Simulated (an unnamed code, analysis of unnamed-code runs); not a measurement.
# A defect in a sheet: F_I in monolayer YI3

Question: what does F_I cost in monolayer YI3, which spin state does it take, and where do its states lie against the vacuum level? Model: a cell of 32 host atoms with 1 I taken out and 1 F put in, with vacuum above and below.

Main program and level: unnamed code; plane-wave PAW DFT, PBE; supercells relaxed in a periodic cell with vacuum, the primitive cell and the final single points with the Coulomb interaction cut along the normal.

## (1) The starting structure

The cell holds 32 atoms: 8 Y, 23 I and 1 F. Cell: a = 15.415 Å, b = 15.415 Å, c = 34.000 Å, α = 90.0°, β = 90.0°, γ = 120.0°. It derives from YI3 (YI3 monolayer (from R-3)), repeated 2×2×1. Vacuum lies along c. Nearest the centre at fractional (0.500, 0.500, 0.551): F19 at 0.11 Å, Y25 at 3.07 Å, Y2 at 3.08 Å, I6 at 4.19 Å, I29 at 4.28 Å, I4 at 4.30 Å, I12 at 4.38 Å, I5 at 4.38 Å.

As a file:

```xyz
32
Lattice="15.4152 0.0000 0.0000 -7.7076 13.3500 0.0000 0.0000 0.0000 34.0000" Properties=species:S:1:pos:R:3
Y    -1.1971    2.2177   17.0000
Y     2.6567    4.4427   17.0000
I    -3.9568    6.6678   18.7674
I     4.0365    2.3827   18.7674
I     0.1827    4.2778   18.7674
I     1.5625    6.6677   15.2326
I     5.1306    4.2778   15.2326
I     1.2768    2.3827   15.2326
Y    -5.0510    8.8927   17.0000
Y    -1.1971   11.1177   17.0000
I    -7.8106   13.3427   18.7674
I     0.1827    9.0577   18.7674
I    -3.6711   10.9528   18.7674
I    -2.2913   13.3427   15.2326
I     1.2768   10.9528   15.2326
I    -2.5770    9.0577   15.2326
Y     6.5105    2.2177   17.0000
Y    10.3643    4.4427   17.0000
F     3.7508    6.6678   18.7674
I    11.7441    2.3827   18.7674
I     7.8903    4.2778   18.7674
I     9.2701    6.6677   15.2326
I    12.8382    4.2778   15.2326
I     8.9845    2.3827   15.2326
Y     2.6567    8.8927   17.0000
Y     6.5105   11.1177   17.0000
I    -0.1030   13.3427   18.7674
I     7.8903    9.0577   18.7674
I     4.0365   10.9528   18.7674
I     5.4163   13.3427   15.2326
I     8.9844   10.9528   15.2326
I     5.1306    9.0577   15.2326
```

The cell's shortest repeat is 15.4 Å.

## (2) The perfect sheet

One layer is cut from the bulk crystal and relaxed, atoms and in-plane cell, with the Coulomb interaction cut along the normal so that the layer doesn't feel its images.

The input, cell/input.yaml:

```yaml
crystal:
  lattice:
    - [7.4864, 0.0, 0.0]
    - [-3.7432, 6.483413, 0.0]
    - [0.0, 0.0, 27.488909]
  atoms:
    - { symbol: "Y", position: [0.0108033, 0.3322467, 0.4996987] }
    - { symbol: "Y", position: [0.67747, 0.66558, 0.5003013] }
    - { symbol: I, position: [0.0, 1.0, 0.5634603] }
    - { symbol: I, position: [0.68936, 0.34305, 0.5634603] }
    - { symbol: I, position: [0.34305, 0.65369, 0.5634603] }
    - { symbol: I, position: [0.6882733, 0.9978267, 0.4365397] }
    - { symbol: I, position: [0.9989133, 0.6547767, 0.4365397] }
    - { symbol: I, position: [0.3452233, 0.3441367, 0.4365397] }
  periodic: [true, true, false]
basis:
  ecutwfc: 420
  xc_grid: 2
hamiltonian:
  xc: pbe
kpoints:
  mp_grid: { grid: [5, 5, 1] }
scf:
  occupations: { method: fermi_dirac, width: 0.02 }
  max_iter: 100
relax:
  f_tol: 0.005
  max_steps: 60
  cell: {}
output:
  forces: true
checkpoint:
  write: "../cell.run"
  compress: false
  write_wavefunctions: false
  write_every: 100000
```

On the command line:

```sh
$ dft run input.yaml --threads 8 --pin off --max-ram 13189MiB --backend cpu --events-out ev --progress --plain --runs-dir out
```

Numbers of over 12 decimals in the logs are rounded to 6 here.

What it wrote:

```text
[... repeated set-up lines and file paths are left out, and long positions are rounded to six places ...]
Warning: crystal.periodic: the lattice vector that does not repeat stood 0.000° off the slab's normal, 27.489 Å along it as the deck builds it. [...]
crystal.periodic: the lattice vector that does not repeat stood 0.000° off the slab's normal, 27.489 Å along it as the deck builds it. [...]
Engine: dft, aarch64-unknown-linux-gnu
Pseudopotentials: kind: paw
Pseudopotential: Y, paw, valence charge 11, recommended cutoff 420 eV (normal), Y.paw
Pseudopotential: I, paw, valence charge 17, recommended cutoff 420 eV (normal), I.paw
Functional definition: PBE
  parameter kappa = 0.804
  parameter beta = 0.066725
  exchange = pbe_x(kappa = kappa, mu = beta*pi^2/3)
  correlation = pbe_c(beta = beta)
Crystal: 8 atoms, lattice volume = 1493.876 Å³
Basis set: ecut = 420 eV, 29239 PW (Γ), exchange–correlation on 108×108×432 points (8 copies of the dense FFT grid, shifted against one another)
Bands: 75, of which v1, the nominal top of the filled ones, is band 62 counted from 1 (61 counted from 0)
Symmetry: 6 space group operations
Space group: P-3 (ITA 147), of the structure as read, at distance tolerance 1.1e-4 Å
k-points: 5 of 25
Non-local potential: Y, projectors of the file, l = 0: 3, l = 1: 2, l = 2: 2, l = 3: 1
Non-local potential: I, projectors of the file, l = 0: 2, l = 1: 2, l = 2: 2, l = 3: 2
PAW form: soft (Blöchl's): semilocal exchange-correlation on the pseudo side does not see the compensation charge
PAW one-centre angular grid: Y, 590 points (default); XC on 64 Gauss nodes
PAW one-centre angular grid: I, 590 points (default); XC on 64 Gauss nodes
Initial density: superposition of atomic densities (neutral atoms: chi_scale 0, normalization atom), corrected by the library's trained network
Initial wavefunctions: pseudopotential atomic-orbital guess
Functional: x = pbe(κ = 0.804, μ = 0.219515), c = pbe(β = 0.066725)
SCF iter   1: F=—  HF=-52786.313543 eV  |F-HF|=—  |Δ(HF+E_count)|=         —  Δρ=4.21e-4  dr2=2.74e-3  ethr=1.77e-3  ⟨swp⟩=10.6  Hψ=1900  notcnv=0  defer=4
preconditioner: auto → Resta (q_TF=auto, 1.802 Å⁻¹)  ε∞=1.6  [insulator: Δε(μ)=2.953 eV  Ē_g=8.394 eV  σ=0.020 eV  W_gap=1.00  n_scr=148 (ndim 8)  ℏωp=6.7 eV  f_vac=0.760  D(μ)=0.00/eV (n_scr^D=0)  ε∞_Penn≈1.6  vacuum switching on, ρ_ref=5.1e-3 e/Å³]
SCF iter   2: F=—  HF=-52786.305794 eV  |F-HF|=—  |Δ(HF+E_count)|=   7.75e-3  Δρ=2.12e-4  dr2=7.32e-4  ethr=2.21e-6  ⟨swp⟩=4.0  Hψ=1001  notcnv=0  defer=35
SCF iter   3: F=—  HF=-52786.306654 eV  |F-HF|=—  |Δ(HF+E_count)|=   8.60e-4  Δρ=9.97e-5  dr2=1.71e-4  ethr=5.90e-7  ⟨swp⟩=4.0  Hψ=819  notcnv=0  defer=35
[...]
relax step   6: F+E_penalty+E_count = -52786.37569634 eV  Δ(F+E_penalty+E_count) = -1.267e-3 eV  max|allowed force component| = 1.080e-3 eV/Å  Δτ_max = 0.0000 Å  P = -0.000 N/m  Ω = 1583.463 Å³  fix = [c, alpha, beta]  reactions: c -0.000 N/m  stress off target by 4.06e-4 N/m on what of the cell is left free  SCF on the basis re-selected at this cell (its energy is not comparable with the rows above)  (9 SCF iters)
basis re-selected at this cell: Δ(F+E_penalty+E_count) = -1.267e-3 eV, ΔP = -0.002 N/m vs the last step (what re-selecting the basis moved, of the pressure what is left beyond the Pulay correction that the steps carried, after the strain that the cell walked [...]
SCF converged after 9 iterations
Free energy (F): -52786.375696 eV
Harris-Foulkes:  -52786.375696 eV  (|F-HF|=3.42e-10)
Internal energy: -52786.375696 eV  (E = F + TS)
E sigma→0 (E₀):  -52786.375696 eV
Fermi energy:    -5.053450 eV
--- Per-component energies (eV) ---
  E_band       = -4019.690629
  E_kinetic    = 1736.710178
  E_local      = -170457.543774  (includes V_loc(G=0)·N_el)
  E_nonlocal   = -443.997752
  E_hartree    = 84460.804487
  E_xc         = -1113.153312
  E_vxc        = -1166.899007  (∫ρ·V_xc dr)
  E_paw        = -34550.300161  (= ΣΔE_a)
  E_vpaw       = -2609.568930  (= ΣTr[D̂ρ^β])
  E_aug_tail   = -0.000030  (compensation charges beyond the density's cutoff)
  E_ewald      = 67581.104667
  E_smearing   = -0.000000  (= −TS)
  E_closure    = -0.000000  (closes the sum)
  Σ components = -52786.375696   (vs F -52786.375696, Δ=0.00e0)
--- Forces (eV/Å), atoms counted from 1 ---
  atom   1  Y      0.00000000     0.00000000    -0.00016399
  atom   2  Y      0.00000000    -0.00000000     0.00016399
  atom   3  I     -0.00010330    -0.00011376     0.00107975
  atom   4  I     -0.00004687     0.00014634     0.00107975
  atom   5  I      0.00015017    -0.00003258     0.00107975
  atom   6  I      0.00010330     0.00011376    -0.00107975
  atom   7  I      0.00004687    -0.00014634    -0.00107975
  atom   8  I     -0.00015017     0.00003258    -0.00107975
  max |Σ_I F_I| component: 6.51e-19 eV/Å
--- 2D stress c σ (N/m, compression-positive) ---
       -0.000406      -0.000000       0.000000
        0.000000      -0.000406      -0.000000
        0.000000      -0.000000      -0.000000
  P = ½ c Tr σ = -0.0004 N/m
--- Relaxed structure (5 steps of the walk, 5 accepted, 1 SCFs on fresh bases) ---
  F+E_penalty+E_count = -52786.37569634 eV   max|allowed force component| = 1.080e-3 eV/Å   (the final SCF, on the basis selected at the relaxed cell)
  cell:  # Å, volume = 1583.4625 Å³
    - [7.707609, -4.442978820016579e-18, 0]
    - [-3.853804, 6.674985, 0]
    - [0, 0, 30.777818]
  atoms:
    - { symbol: Y, position: [0.010803, 0.332247, 0.446571] }
    - { symbol: Y, position: [0.677470, 0.665580, 0.446570] }
    - { symbol: I, position: [-0.013907, 0.998917, 0.503996] }
    - { symbol: I, position: [0.702185, 0.356957, 0.503996] }
    - { symbol: I, position: [0.344133, 0.640865, 0.503996] }
    - { symbol: I, position: [0.702181, 0.998909, 0.389144] }
    - { symbol: I, position: [0.986089, 0.640869, 0.389144] }
    - { symbol: I, position: [0.344141, 0.356961, 0.389144] }
```

Elapsed: 21 s, on 8 threads of Arm Neoverse V2, shared host; peak memory 3 GiB; 2.6 min of CPU time.

The in-plane vectors went from 7.486 and 7.486 Å, as in the bulk, to 7.708 and 7.708 Å; the layer is 3.53 Å thick between its outer atoms.

## (3) Does the sheet stay flat and symmetric?

The defect-free supercell is relaxed from atoms displaced by 0.08 Å at random. A buckling or a charge-density wave of the sheet itself would otherwise be counted to the defect.

The input, pristine.relax/input.yaml:

```yaml
crystal:
  lattice:
    - [15.4152177501, 0.0, 0.0]
    - [-7.707608875, 13.3499701764, 0.0]
    - [0.0, 0.0, 16.0]
  atoms:
    - { symbol: "Y", position: [0.0054016583, 0.1661233417, 0.5000007691] }
    - { symbol: "Y", position: [0.3387349917, 0.3327900083, 0.4999992309] }
    - { symbol: I, position: [-0.006953739, 0.4994586131, 0.6104654389] }
    - { symbol: I, position: [0.3510923271, 0.178478739, 0.6104654389] }
    - { symbol: I, position: [0.1720663869, 0.3204326729, 0.6104654389] }
    - { symbol: I, position: [0.351090389, 0.4994547369, 0.3895345611] }
    - { symbol: I, position: [0.4930443229, 0.320434611, 0.3895345611] }
    - { symbol: I, position: [0.1720702631, 0.1784806771, 0.3895345611] }
    - { symbol: "Y", position: [0.0054016583, 0.6661233417, 0.5000007691] }
    - { symbol: "Y", position: [0.3387349917, 0.8327900083, 0.4999992309] }
    - { symbol: I, position: [-0.006953739, 0.9994586131, 0.6104654389] }
    - { symbol: I, position: [0.3510923271, 0.678478739, 0.6104654389] }
    - { symbol: I, position: [0.1720663869, 0.8204326729, 0.6104654389] }
    - { symbol: I, position: [0.351090389, 0.9994547369, 0.3895345611] }
    - { symbol: I, position: [0.4930443229, 0.820434611, 0.3895345611] }
    - { symbol: I, position: [0.1720702631, 0.6784806771, 0.3895345611] }
    - { symbol: "Y", position: [0.5054016583, 0.1661233417, 0.5000007691] }
    - { symbol: "Y", position: [0.8387349917, 0.3327900083, 0.4999992309] }
    - { symbol: I, position: [0.493046261, 0.4994586131, 0.6104654389] }
    - { symbol: I, position: [0.8510923271, 0.178478739, 0.6104654389] }
    - { symbol: I, position: [0.6720663869, 0.3204326729, 0.6104654389] }
    - { symbol: I, position: [0.851090389, 0.4994547369, 0.3895345611] }
    - { symbol: I, position: [0.9930443229, 0.320434611, 0.3895345611] }
    - { symbol: I, position: [0.6720702631, 0.1784806771, 0.3895345611] }
    - { symbol: "Y", position: [0.5054016583, 0.6661233417, 0.5000007691] }
    - { symbol: "Y", position: [0.8387349917, 0.8327900083, 0.4999992309] }
    - { symbol: I, position: [0.493046261, 0.9994586131, 0.6104654389] }
    - { symbol: I, position: [0.8510923271, 0.678478739, 0.6104654389] }
    - { symbol: I, position: [0.6720663869, 0.8204326729, 0.6104654389] }
    - { symbol: I, position: [0.851090389, 0.9994547369, 0.3895345611] }
    - { symbol: I, position: [0.9930443229, 0.820434611, 0.3895345611] }
    - { symbol: I, position: [0.6720702631, 0.6784806771, 0.3895345611] }
basis:
  ecutwfc: 420
  xc_grid: 2
hamiltonian:
  xc: pbe
kpoints:
  mp_grid: { grid: [2, 2, 1] }
scf:
  occupations: { method: fermi_dirac, width: 0.01 }
  max_iter: 100
output:
  forces: true
relax:
  f_tol: 0.015
  max_steps: 100
  random_displacement: { amplitude: 0.08, seed: 5582 }
```

What it wrote:

```text
[...]
Crystal: 32 atoms, lattice volume = 3292.683 Å³
Basis set: ecut = 420 eV, 64337 PW (Γ), exchange–correlation on 216×216×216 points (8 copies of the dense FFT grid, shifted against one another)
Bands: 298, of which v1, the nominal top of the filled ones, is band 248 counted from 1 (247 counted from 0)
Symmetry: 1 space group operations
k-points: 4
[...]
SCF iter   1: F=—  HF=-211145.048476 eV  |F-HF|=—  |Δ(HF+E_count)|=         —  Δρ=5.72e-4  dr2=1.18e-2  ethr=1.77e-3  ⟨swp⟩=6.2  Hψ=4686  notcnv=0  defer=78
[...]
SCF iter   6: F=-211145.069580 eV  HF=-211145.069578 eV  |F-HF|=1.49e-6  |Δ(HF+E_count)|=   1.59e-6  Δρ=3.82e-6  dr2=6.51e-7  ethr=1.13e-9  ⟨swp⟩=5.0  Hψ=3699  notcnv=0
SCF 1 converged in 6 iterations: F = -211145.069580 eV  dr2 = 6.51e-7
[...]
- { symbol: I, position: [-0.007161, 0.499653, 0.609973] }
    - { symbol: I, position: [0.351555, 0.179735, 0.609870] }
    - { symbol: I, position: [0.171880, 0.320687, 0.609583] }
    - { symbol: I, position: [0.351088, 0.500000, 0.388334] }
    - { symbol: I, position: [0.492273, 0.320365, 0.388165] }
    - { symbol: I, position: [0.171725, 0.179058, 0.388717] }
    - { symbol: Y, position: [0.005586, 0.666705, 0.499792] }
    - { symbol: Y, position: [0.338617, 0.833296, 0.499334] }
    - { symbol: I, position: [-0.007368, 0.999636, 0.609897] }
    - { symbol: I, position: [0.351509, 0.679178, 0.609591] }
[...]
- { symbol: Y, position: [0.504958, 0.166435, 0.498791] }
    - { symbol: Y, position: [0.838337, 0.333068, 0.499406] }
[...]
- { symbol: Y, position: [0.505487, 0.666763, 0.498642] }
    - { symbol: Y, position: [0.838853, 0.833108, 0.499047] }
[...]
- { symbol: I, position: [0.672074, 0.820437, 0.609529] }
    - { symbol: I, position: [0.851190, 0.999639, 0.388487] }
    - { symbol: I, position: [0.993165, 0.820637, 0.388765] }
    - { symbol: I, position: [0.672222, 0.679616, 0.387951] }
[key lines of the parts left out:]
SCF converged after 3 iterations
Free energy (F): -211145.502089 eV
Fermi energy:    -0.584319 eV
```

It took 1.8 min on 8 threads; peak memory 10 GiB.

At a 2×2×1 Γ-centred mesh the symmetric supercell lies within 1 meV an atom of the primitive cell's dense mesh.

It returns to the energy of the symmetric cell, so the symmetric sheet is kept as the host.

## (4) Band edges against the vacuum level

With the interaction cut along the normal, the potential far from the sheet is the zero of energy, so band edges and defect states of different cells share one scale, as long as a cell has no dipole along the normal.

The input, host/input.yaml:

```yaml
crystal:
  lattice:
    - [7.707608875, 0.0, 0.0]
    - [-3.8538044375, 6.6749850882, 0.0]
    - [0.0, 0.0, 34.0]
  atoms:
    - { symbol: "Y", position: [0.0108033167, 0.3322466833, 0.5000003619] }
    - { symbol: "Y", position: [0.6774699833, 0.6655800167, 0.4999996381] }
    - { symbol: I, position: [-0.013907478, 0.9989172262, 0.551983736] }
    - { symbol: I, position: [0.7021846541, 0.356957478, 0.551983736] }
    - { symbol: I, position: [0.3441327738, 0.6408653459, 0.551983736] }
    - { symbol: I, position: [0.702180778, 0.9989094738, 0.448016264] }
    - { symbol: I, position: [0.9860886459, 0.640869222, 0.448016264] }
    - { symbol: I, position: [0.3441405262, 0.3569613541, 0.448016264] }
  periodic: [true, true, false]
basis:
  ecutwfc: 420
  xc_grid: 2
hamiltonian:
  xc: pbe
kpoints:
  mp_grid: { grid: [4, 4, 1] }
  band_path: { path: [VBM, CBM], npoints: 1 }
scf:
  occupations: { method: fixed }
  max_iter: 100
output:
  forces: true
  eigenvalues: true
  write_potential: true
  volumetric_format: npy
```

What it wrote:

```text
[...]
Warning: the atoms were moved onto the symmetric positions of the space group found under crystal.symmetry.tolerance 1.0e-5 (fractional; [...]
[...]
Crystal: 8 atoms, lattice volume = 1749.238 Å³
Basis set: ecut = 420 eV, 34115 PW (Γ), exchange–correlation on 108×108×480 points (8 copies of the dense FFT grid, shifted against one another)
Bands: 75, of which v1, the nominal top of the filled ones, is band 62 counted from 1 (61 counted from 0)
Symmetry: 12 space group operations
[...]
k-points: 4 of 16
[...]
SCF iter   1: F=—  HF=-52786.381471 eV  |F-HF|=—  |Δ(HF+E_count)|=         —  Δρ=4.34e-4  dr2=3.60e-3  ethr=1.77e-3  ⟨swp⟩=6.0  Hψ=1103  notcnv=0  defer=41
[...]
SCF iter   7: F=-52786.375658 eV  HF=-52786.375658 eV  |F-HF|=1.87e-7  |Δ(HF+E_count)|=   1.26e-7  Δρ=1.96e-6  dr2=3.81e-8  ethr=8.06e-11  ⟨swp⟩=32.5  Hψ=3413  notcnv=0
SCF 1 converged in 7 iterations: F = -52786.375658 eV  dr2 = 3.81e-8
[...]
NSCF: frozen V_eff on 7 k-points
[...]
WARN: The output density's exchange-correlation potential varies sharply where the density is thin. Do not read a vacuum level from v_tot or v_xc, or from such a field of the output density. [...]
SCF converged after 7 iterations
Free energy (F): -52786.375658 eV
[...]
Internal energy: -52786.375658 eV  (E = F + TS)
E sigma→0 (E₀):  -52786.375658 eV
Fermi energy:    -6.616391 eV
[...]
--- Forces (eV/Å), atoms counted from 1 ---
  atom   1  Y     -0.00000000     0.00000000    -0.00000000
  atom   2  Y      0.00000000    -0.00000000     0.00000000
  atom   3  I     -0.00010228     0.00000000     0.00107166
  atom   4  I      0.00005114     0.00008858     0.00107166
  atom   5  I      0.00005114    -0.00008858     0.00107166
  atom   6  I      0.00010228    -0.00000000    -0.00107166
  atom   7  I     -0.00005114    -0.00008858    -0.00107166
  atom   8  I     -0.00005114     0.00008858    -0.00107166
  max |Σ_I F_I| component: 1.01e-18 eV/Å
--- Band table (eV) ---
[...]
[... further k-points left out ...]
  ° read free of the cell's end (the report's vacuum.weakly_bound_levels)
```

Elapsed: 20 s, on 8 threads; peak memory 4 GiB; 2.6 min of CPU time.

The band edges were searched for over the zone, on the density of this mesh. The valence top lies 6.62 eV and the conduction bottom 3.48 eV below the vacuum level: a gap of 3.14 eV.

[end of part 1 of 3]

[Logs are printed without paths, hosts, clocks, repeated set-up lines and the standing remarks that a program may print on its own settings, such as how far it seeks lower states.]

[Hosts, paths, dates, database ids (printed as entryN), source tags and the programs' standing remarks are cut or masked in the printed files.]

[Maps of the electrostatic potential energy from the unnamed code leave out the sawtooth potential of an applied field or a dipole correction, so their vacuum need not be flat.]
